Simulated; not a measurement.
# YHO2 (P2_1/m): what size, symmetry and threads cost in G0W0

How does the cost of G0W0 grow with the cell? The test case is YHO2 (P2_1/m).

Program: an electronic-structure code. Level of theory: G0W0 on LDA, plane waves, PAW. Results are calculated unless marked as measured.

### Step 1. The starting structure

Symmetry: P2_1/m, No. 11, monoclinic system. Conventional cell: a = 4.301 Å, b = 3.633 Å, c = 5.961 Å, α = 90.00°, β = 109.01°, γ = 90.00°. Nearest to Y lie 7 O at 2.26 to 2.44 Å and 2 H at 2.88 Å. H has 5 O at 0.98 to 2.81 Å and 2 H at 2.07 Å and 2 Y at 2.88 Å nearest. O has 4 Y at 2.26 to 2.30 Å nearest. Nearest to O lie 3 H at 0.98 to 2.45 Å and 3 Y at 2.36 to 2.44 Å. Farther neighbours and most contacts between anions are not listed.

The cell is the Materials Project's (PBE, PBE+U or r2SCAN) relaxed one; the ions were relaxed with LDA. The default PAW set here is soft_2. Its files were made with PBE.

### Step 2. 8 atoms (1×1×1 cells), 4×4×2 mesh

G0W0 replaces the xc potential by the self-energy, built once from these orbitals. Only a window of levels is corrected, while the sums run over the empty bands that the input names.

Contents of input.yaml:

```yaml
crystal:
  lattice:
    - [4.3011490662, 0.0, 0.0]
    - [0.0, 3.63345779, 0.0]
    - [-1.9421684083, 0.0, 5.6361514865]
  atoms:
    - { symbol: "Y", position: [0.3320154673, 0.75, 0.6882440528] }
    - { symbol: "Y", position: [0.6679845327, 0.25, 0.3117559472] }
    - { symbol: H, position: [0.0202808932, 0.25, 0.9235680256] }
    - { symbol: H, position: [0.9797191068, 0.75, 0.0764319744] }
    - { symbol: O, position: [0.2346033773, 0.25, 0.4507526126] }
    - { symbol: O, position: [0.7653966227, 0.75, 0.5492473874] }
    - { symbol: O, position: [0.2533927695, 0.25, 0.9383966166] }
    - { symbol: O, position: [0.7466072305, 0.75, 0.0616033834] }
kpoints:
  mp_grid: { grid: [4, 4, 2] }
hamiltonian:
  xc: lda
scf:
  occupations: { method: fixed }
gw:
  n_empty_bands: 92
  ecut_chi: 60.0
  qp_bands: [v1, c1]
  qp_kpoints: band_edges
  screening: { model: contour_deformation }
```

Started as:

```
$ dft run input.yaml --threads 16 --pin off --max-ram 36864MiB --backend cpu --events-out ev --progress --plain --runs-dir out
```

Numbers of over 12 decimals in the logs are rounded to 6 here.

What it wrote:

```text
Engine: dft, aarch64-unknown-linux-gnu
Pseudopotentials: kind: paw
Pseudopotential: Y, paw, valence charge 11, recommended cutoff 420 eV (normal), Y.paw
Pseudopotential: H, paw, valence charge 1, recommended cutoff 420 eV (normal), H.paw
Pseudopotential: O, paw, valence charge 6, recommended cutoff 420 eV (normal), O.paw
Functional definition: SPW92
  exchange = slater_x
  correlation = pw_c
Crystal: 8 atoms, lattice volume = 88.082 Å³
Basis set: ecut = 420 eV, 1713 PW (Γ)
Bands: 32, of which v1, the nominal top of the filled ones, is band 24 counted from 1 (23 counted from 0)
Symmetry: 4 space group operations
Space group: P21/m (ITA 11), of the structure as read, at distance tolerance 4.4e-5 Å
k-points: 18 of 32
Non-local potential: Y, projectors of the file, l = 0: 3, l = 1: 2, l = 2: 2, l = 3: 1
Non-local potential: H, projectors of the file, l = 0: 2, l = 1: 1
Non-local potential: O, projectors of the file, l = 0: 2, l = 1: 2, l = 2: 1
PAW form: soft (Blöchl's): semilocal exchange-correlation on the pseudo side does not see the compensation charge
PAW frozen core: Y, regenerated for the run's functional, and the local potential with it (the file was generated under x = pbe(κ = 0.804, μ = 0.219515), c = pbe(β = 0.066725))
PAW frozen core: O, regenerated for the run's functional, and the local potential with it (the file was generated under x = pbe(κ = 0.804, μ = 0.219515), c = pbe(β = 0.066725))
PAW one-centre angular grid: Y, 590 points (default); XC on 64 Gauss nodes
PAW one-centre angular grid: H, 110 points (default); XC on 64 Gauss nodes
PAW one-centre angular grid: O, 110 points (default); XC on 64 Gauss nodes
Initial density: superposition of atomic densities (neutral atoms: chi_scale 0, normalization atom), corrected by the library's trained network
Initial wavefunctions: pseudopotential atomic-orbital guess
Functional: x = slater, c = lda
SCF iter   1: F=—  HF=-9755.312134 eV  |F-HF|=—  |Δ(HF+E_count)|=         —  Δρ=1.66e-2  dr2=2.22e-1  ethr=1.77e-3  ⟨swp⟩=4.9  Hψ=2099  notcnv=0  defer=106
preconditioner: auto → Resta (q_TF=auto, 2.466 Å⁻¹)  ε∞=3.6  [insulator: Δε(μ)=3.788 eV  Ē_g=16.311 eV  n_scr=26 (ndim 8)  ℏωp=26.2 eV  f_vac=0.022  ε∞_Penn≈3.6]
SCF iter   2: F=—  HF=-9755.260234 eV  |F-HF|=—  |Δ(HF+E_count)|=   5.19e-2  Δρ=6.61e-3  dr2=1.81e-2  ethr=4.63e-4  ⟨swp⟩=2.1  Hψ=978  notcnv=0  defer=108
SCF iter   3: F=—  HF=-9755.255819 eV  |F-HF|=—  |Δ(HF+E_count)|=   4.41e-3  Δρ=2.72e-3  dr2=3.97e-3  ethr=3.76e-5  ⟨swp⟩=2.0  Hψ=814  notcnv=0  defer=108
SCF iter   4: F=—  HF=-9755.254890 eV  |F-HF|=—  |Δ(HF+E_count)|=   9.30e-4  Δρ=1.17e-3  dr2=1.03e-3  ethr=8.26e-6  ⟨swp⟩=2.0  Hψ=776  notcnv=0  defer=107
SCF iter   5: F=—  HF=-9755.254642 eV  |F-HF|=—  |Δ(HF+E_count)|=   2.47e-4  Δρ=2.09e-4  dr2=3.52e-5  ethr=2.14e-6  ⟨swp⟩=2.1  Hψ=778  notcnv=0  defer=78
SCF iter   6: F=—  HF=-9755.254648 eV  |F-HF|=—  |Δ(HF+E_count)|=   5.87e-6  Δρ=4.06e-5  dr2=9.97e-7  ethr=7.34e-8  ⟨swp⟩=2.6  Hψ=870  notcnv=0  defer=53
SCF iter   7: F=-9755.254648 eV  HF=-9755.254648 eV  |F-HF|=1.51e-8  |Δ(HF+E_count)|=   1.51e-7  Δρ=6.51e-6  dr2=4.27e-8  ethr=2.08e-10  ⟨swp⟩=10.3  Hψ=2236  notcnv=0
SCF 1 converged in 7 iterations: F = -9755.254648 eV  dr2 = 4.27e-8
[...]
NSCF: frozen V_eff on 18 k-points
G₀W₀ screening: q 1/18
[... further progress lines ...]
NSCF: frozen V_eff on 1 k-points
NSCF: frozen V_eff on 1 k-points
SCF converged after 7 iterations
Free energy (F): -9755.254648 eV
Harris-Foulkes:  -9755.254648 eV  (|F-HF|=1.51e-8)
Internal energy: -9755.254648 eV  (E = F + TS)
E sigma→0 (E₀):  -9755.254648 eV
Fermi energy:    7.168420 eV
--- Per-component energies (eV) ---
  E_band       = -236.800889
  E_kinetic    = 1339.199461
  E_local      = -2573.801934  (includes V_loc(G=0)·N_el)
  E_nonlocal   = 310.017486
  E_hartree    = 873.764355
  E_xc         = -654.430063
  E_vxc        = -797.473333  (∫ρ·V_xc dr)
  E_paw        = -6038.849035  (= ΣΔE_a)
  E_vpaw       = -262.280868  (= ΣTr[D̂ρ^β])
  E_aug_tail   = 0.007675  (compensation charges beyond the density's cutoff)
  E_ewald      = -3012.209451
  E_core_change = 1.046858  (= ΣΔE_core)
  E_smearing   = -0.000000  (= −TS)
  E_closure    = 0.000000  (closes the sum)
  Σ components = -9755.254648   (vs F -9755.254648, Δ=0.00e0)
--- Band table (eV; the first three rows and the last of 18) ---
  k-point 0: bands = [... 20 lower, 6.1492, 6.4180, 6.6840, 7.0977, 11.1475, 11.8223, 12.7977, 13.7721, ... 4 higher]
  k-point 1: bands = [... 20 lower, 5.5320, 6.1309, 6.7326, 7.1684, 12.2382, 12.3541, 13.1888, 13.2770, ... 4 higher]
  k-point 2: bands = [... 20 lower, 6.1071, 6.2947, 6.4778, 6.6290, 11.6803, 12.3124, 13.2888, 13.8451, ... 4 higher]
  k-point 17: bands = [... 20 lower, 6.1524, 6.1524, 6.3699, 6.3699, 12.6507, 12.6507, 13.9555, 13.9555, ... 4 higher]
--- G₀W₀: contour deformation, 5 samples at zero and on the imaginary axis and 1 off it, 32 q-points, 92 empty bands' worth ---
  eigenvalues of the whole cell's RPA ε∞ on this k-mesh (on a slab, of 1 + 4πα/V) = 3.5806, 3.7857, 3.8513; static W/v taken at q = 0 is 0.268250
  gw.qp_kpoints: band_edges: 8 of 18 stored k-points solved, in 1 pass; an edge of the gap read off the rows below is read off those points alone
    valence top: of the k-points left out ik 6 came nearest to being solved in a further pass, in band 24 (counted from 1, as in the quasiparticle table): it holds the edge there only if its correction is more favourable than any solved in that band by at least 0.501 eV; those differ by 0.179 eV
    conduction bottom: of the k-points left out ik 2 came nearest to being solved in a further pass, in band 25 (counted from 1, as in the quasiparticle table): it holds the edge there only if its correction is more favourable than any solved in that band by at least 0.533 eV; those differ by 0.482 eV
    ik  band        ε_KS         Σx   Σc(E_QP)       V_xc       Z   E_QP_lin       E_QP  E_QP is
     0    24      7.0977   -25.8689     4.6830   -20.9188  0.7699     6.8299     6.8307  root
     0    25     11.1475    -7.1120    -3.8549   -12.1370  0.8408    12.3287    12.3175  root
     1    24      7.1684   -26.0782     4.7141   -21.0898  0.7704     6.8933     6.8942  root
     1    25     12.2382    -7.1327    -4.0390   -12.6468  0.8312    13.7346    13.7132  root
     3    24      6.7462   -25.7530     4.7583   -20.5806  0.7696     6.3300     6.3321  root
     3    25     12.0825    -8.3294    -3.8886   -13.7214  0.8268    13.6076    13.5859  root
     8    24      6.7482   -25.5207     4.7213   -20.4560  0.7670     6.4033     6.4048  root
     8    25     11.8804    -8.5608    -3.9354   -14.0943  0.8257    13.5030    13.4785  root
     9    24      6.7699   -25.5830     4.7405   -20.4967  0.7670     6.4226     6.4241  root
     9    25     12.2130    -8.0959    -4.0587   -13.7252  0.8269    13.8080    13.7834  root
    10    24      6.8009   -25.6701     4.7733   -20.5207  0.7669     6.4230     6.4248  root
    10    25     12.2522    -8.6063    -4.0093   -14.2260  0.8236    13.8888    13.8626  root
    11    24      6.7175   -25.5033     4.7566   -20.3727  0.7662     6.3417     6.3434  root
    11    25     12.5143    -8.7104    -4.0708   -14.4240  0.8207    14.1857    14.1570  root
    12    24      6.7397   -25.9193     4.8463   -20.6267  0.7688     6.2910     6.2935  root
    12    25     12.2747    -8.7321    -4.0115   -14.3952  0.8240    13.9538    13.9263  root
```

It took 5.6 s on 16 threads of Arm Neoverse V2, shared host; peak memory 0.91 GiB; 62 s of CPU time.

In the SCF lines HF is the Harris–Foulkes energy and dr2 the Hartree energy of the density residual, in eV; the loop may stop once dr2 is under the threshold and the program's other checks hold. Hψ counts applications of the Hamiltonian.

This step gave:

```yaml
bands_summed: 116
rpa_eps_infinity_on_this_mesh_eigenvalues: 3.581, 3.786, 3.851
plane_waves_in_the_screening_matrix: 93
q_points_in_the_mesh: 32
g0w0_gap_on_the_mesh: 5.423 eV
k_of_the_valence_top: 0, 0, -0.5
k_of_the_conduction_bottom: 0, 0, 0
starting_gap_on_the_mesh: 3.979 eV
z_at_the_valence_top: 0.7704
z_at_the_conduction_bottom: 0.8408
least_direct_g0w0_gap_on_the_computed_points: 5.487 eV
```

The gap on the mesh goes from 3.98 eV to 5.42 eV, a correction of +1.44 eV. Between the two edge states, bare exchange in place of the xc potential would open the gap by 10.01 eV, and correlation takes back 8.57 eV.

### Step 3. No symmetry, 4×4×2 mesh

Edit input.yaml of step 2 so:

```diff
@@ -14,2 +14,3 @@
     - { symbol: O, position: [0.7466072305, 0.75, 0.0616033834] }
+  symmetry: { detect: false }
 kpoints:
```

What it wrote:

```text
[...]
Crystal: 8 atoms, lattice volume = 88.082 Å³
Basis set: ecut = 420 eV, 1713 PW (Γ)
Bands: 32, of which v1, the nominal top of the filled ones, is band 24 counted from 1 (23 counted from 0)
Symmetry: 1 space group operations
k-points: 20 of 32 (time reversal used)
[...]
8    25     11.8804    -8.5608    -3.9354   -14.0943  0.8257    13.5030    13.4785  root
[...]
13    24      6.7699   -25.5830     4.7405   -20.4967  0.7670     6.4226     6.4241  root
    13    25     12.2130    -8.0959    -4.0587   -13.7251  0.8269    13.8080    13.7834  root
    14    24      6.7397   -25.9193     4.8463   -20.6267  0.7688     6.2910     6.2935  root
    14    25     12.2747    -8.7321    -4.0115   -14.3952  0.8240    13.9538    13.9263  root
[key lines of the parts left out:]
SCF converged after 7 iterations
Free energy (F): -9755.254648 eV
Fermi energy:    7.168423 eV
```

Run time: 9.1 s. Hardware: 16 threads; peak memory 1.3 GiB.

Numbers from this step:

```
bands summed                                 : 116
RPA ε∞ on this mesh (eigenvalues)            : 3.581, 3.786, 3.851
plane waves in the screening matrix          : 93
G0W0 gap on the mesh                         : 5.423 eV
k of the valence top                         : 0, 0, -0.5
k of the conduction bottom                   : 0, 0, 0
starting gap on the mesh                     : 3.979 eV
least direct G0W0 gap on the computed points : 5.487 eV
```

Against the run with 4×4×2 mesh, 92 empty bands, screening to 60 eV, the gap moves by +0.000 eV.

### Step 4. 1 thread, 4×4×2 mesh

Edit input.yaml of step 3 so:

```diff
@@ -14,3 +14,2 @@
     - { symbol: O, position: [0.7466072305, 0.75, 0.0616033834] }
-  symmetry: { detect: false }
 kpoints:
```

Started as:

```
$ dft run input.yaml --threads 1 --pin off --max-ram 36864MiB --backend cpu --events-out ev --progress --plain --runs-dir out
```

What it wrote:

```text
[...]
Crystal: 8 atoms, lattice volume = 88.082 Å³
Basis set: ecut = 420 eV, 1713 PW (Γ)
Bands: 32, of which v1, the nominal top of the filled ones, is band 24 counted from 1 (23 counted from 0)
Symmetry: 4 space group operations
[...]
k-points: 18 of 32
[...]
8    25     11.8804    -8.5608    -3.9354   -14.0943  0.8257    13.5030    13.4785  root
[...]
11    24      6.7175   -25.5033     4.7566   -20.3727  0.7662     6.3417     6.3434  root
    11    25     12.5143    -8.7104    -4.0708   -14.4240  0.8207    14.1857    14.1570  root
    12    24      6.7397   -25.9193     4.8463   -20.6267  0.7688     6.2910     6.2935  root
    12    25     12.2747    -8.7321    -4.0115   -14.3952  0.8240    13.9538    13.9263  root
[key lines of the parts left out:]
SCF converged after 7 iterations
Free energy (F): -9755.254648 eV
Fermi energy:    7.168420 eV
```

Elapsed: 41 s, on 1 thread; peak memory 0.36 GiB.

Numbers from this step:

- bands summed: 116
- RPA ε∞ on this mesh (eigenvalues): 3.581, 3.786, 3.851
- plane waves in the screening matrix: 93
- G0W0 gap on the mesh: 5.423 eV
- k of the valence top: 0, 0, -0.5
- k of the conduction bottom: 0, 0, 0
- starting gap on the mesh: 3.979 eV
- least direct G0W0 gap on the computed points: 5.487 eV

Against the run with 4×4×2 mesh, 92 empty bands, screening to 60 eV, the gap moves by +0.000 eV.

### Step 5. 2 threads, 4×4×2 mesh

input.yaml is that of step 4.

Started as:

```
$ dft run input.yaml --threads 2 --pin off --max-ram 36864MiB --backend cpu --events-out ev --progress --plain --runs-dir out
```

What it wrote:

```text
[...]
Crystal: 8 atoms, lattice volume = 88.082 Å³
Basis set: ecut = 420 eV, 1713 PW (Γ)
Bands: 32, of which v1, the nominal top of the filled ones, is band 24 counted from 1 (23 counted from 0)
Symmetry: 4 space group operations
[...]
k-points: 18 of 32
[...]
8    25     11.8804    -8.5608    -3.9354   -14.0943  0.8257    13.5030    13.4785  root
[...]
11    24      6.7175   -25.5033     4.7566   -20.3727  0.7662     6.3417     6.3434  root
    11    25     12.5143    -8.7104    -4.0708   -14.4240  0.8207    14.1857    14.1570  root
    12    24      6.7397   -25.9193     4.8463   -20.6267  0.7688     6.2910     6.2935  root
    12    25     12.2747    -8.7321    -4.0115   -14.3952  0.8240    13.9538    13.9263  root
[key lines of the parts left out:]
SCF converged after 7 iterations
Free energy (F): -9755.254648 eV
Fermi energy:    7.168420 eV
```

Wall time 21 s (2 threads); peak memory 0.39 GiB; 42 s of CPU time.

Numbers from this step:

- bands summed: 116
- RPA ε∞ on this mesh (eigenvalues): 3.581, 3.786, 3.851
- plane waves in the screening matrix: 93
- G0W0 gap on the mesh: 5.423 eV
- k of the valence top: 0, 0, -0.5
- k of the conduction bottom: 0, 0, 0
- starting gap on the mesh: 3.979 eV
- least direct G0W0 gap on the computed points: 5.487 eV

Against the run with 4×4×2 mesh, 92 empty bands, screening to 60 eV, the gap moves by +0.000 eV.

### Step 6. 4 threads, 4×4×2 mesh

input.yaml is that of step 5.

Started as:

```
$ dft run input.yaml --threads 4 --pin off --max-ram 36864MiB --backend cpu --events-out ev --progress --plain --runs-dir out
```

What it wrote:

```text
[...]
Crystal: 8 atoms, lattice volume = 88.082 Å³
Basis set: ecut = 420 eV, 1713 PW (Γ)
Bands: 32, of which v1, the nominal top of the filled ones, is band 24 counted from 1 (23 counted from 0)
Symmetry: 4 space group operations
[...]
k-points: 18 of 32
[...]
8    25     11.8804    -8.5608    -3.9354   -14.0943  0.8257    13.5030    13.4785  root
[...]
11    24      6.7175   -25.5033     4.7566   -20.3727  0.7662     6.3417     6.3434  root
    11    25     12.5143    -8.7104    -4.0708   -14.4240  0.8207    14.1857    14.1570  root
    12    24      6.7397   -25.9193     4.8463   -20.6267  0.7688     6.2910     6.2935  root
    12    25     12.2747    -8.7321    -4.0115   -14.3952  0.8240    13.9538    13.9263  root
[key lines of the parts left out:]
SCF converged after 7 iterations
Free energy (F): -9755.254648 eV
Fermi energy:    7.168420 eV
```

The job ended after 12 s (4 threads; peak memory 0.46 GiB).

Numbers from this step:

* bands summed: 116
* RPA ε∞ on this mesh (eigenvalues): 3.581, 3.786, 3.851
* plane waves in the screening matrix: 93
* G0W0 gap on the mesh: 5.423 eV
* k of the valence top: 0, 0, -0.5
* k of the conduction bottom: 0, 0, 0
* starting gap on the mesh: 3.979 eV
* least direct G0W0 gap on the computed points: 5.487 eV

Against the run with 4×4×2 mesh, 92 empty bands, screening to 60 eV, the gap moves by +0.000 eV.

### Step 7. 8 threads, 4×4×2 mesh

input.yaml is that of step 6.

Started as:

```
$ dft run input.yaml --threads 8 --pin off --max-ram 36864MiB --backend cpu --events-out ev --progress --plain --runs-dir out
```

What it wrote:

```text
[...]
Crystal: 8 atoms, lattice volume = 88.082 Å³
Basis set: ecut = 420 eV, 1713 PW (Γ)
Bands: 32, of which v1, the nominal top of the filled ones, is band 24 counted from 1 (23 counted from 0)
Symmetry: 4 space group operations
[...]
k-points: 18 of 32
[...]
8    25     11.8804    -8.5608    -3.9354   -14.0943  0.8257    13.5030    13.4785  root
[...]
11    24      6.7175   -25.5033     4.7566   -20.3727  0.7662     6.3417     6.3434  root
    11    25     12.5143    -8.7104    -4.0708   -14.4240  0.8207    14.1857    14.1570  root
    12    24      6.7397   -25.9193     4.8463   -20.6267  0.7688     6.2910     6.2935  root
    12    25     12.2747    -8.7321    -4.0115   -14.3952  0.8240    13.9538    13.9263  root
[key lines of the parts left out:]
SCF converged after 7 iterations
Free energy (F): -9755.254648 eV
Fermi energy:    7.168420 eV
```

The job ended after 7 s (8 threads; peak memory 0.6 GiB; 48 s of CPU time).

Numbers from this step:

- bands summed: 116
- RPA ε∞ on this mesh (eigenvalues): 3.581, 3.786, 3.851
- plane waves in the screening matrix: 93
- G0W0 gap on the mesh: 5.423 eV
- k of the valence top: 0, 0, -0.5
- k of the conduction bottom: 0, 0, 0
- starting gap on the mesh: 3.979 eV
- least direct G0W0 gap on the computed points: 5.487 eV

Against the run with 4×4×2 mesh, 92 empty bands, screening to 60 eV, the gap moves by +0.000 eV.

(Continued in part 2 of 3.)

[Paths, hosts, dates, memory and timing lines, banners, echoed tables and standing remarks are left out of the program output.]

[Logs are printed without paths, hosts, clocks, repeated set-up lines and the standing remarks that a program may print on its own settings, such as how far it seeks lower states.]

[Runs of the session that timed out or met a known fault of the program may be left out.]

[Cells called generated may have been cut or substituted from an entry of the Crystallography Open Database or the Materials Project.]

[Hosts, paths, dates, database ids (printed as entryN), source tags and the programs' standing remarks are cut or masked in the printed files.]
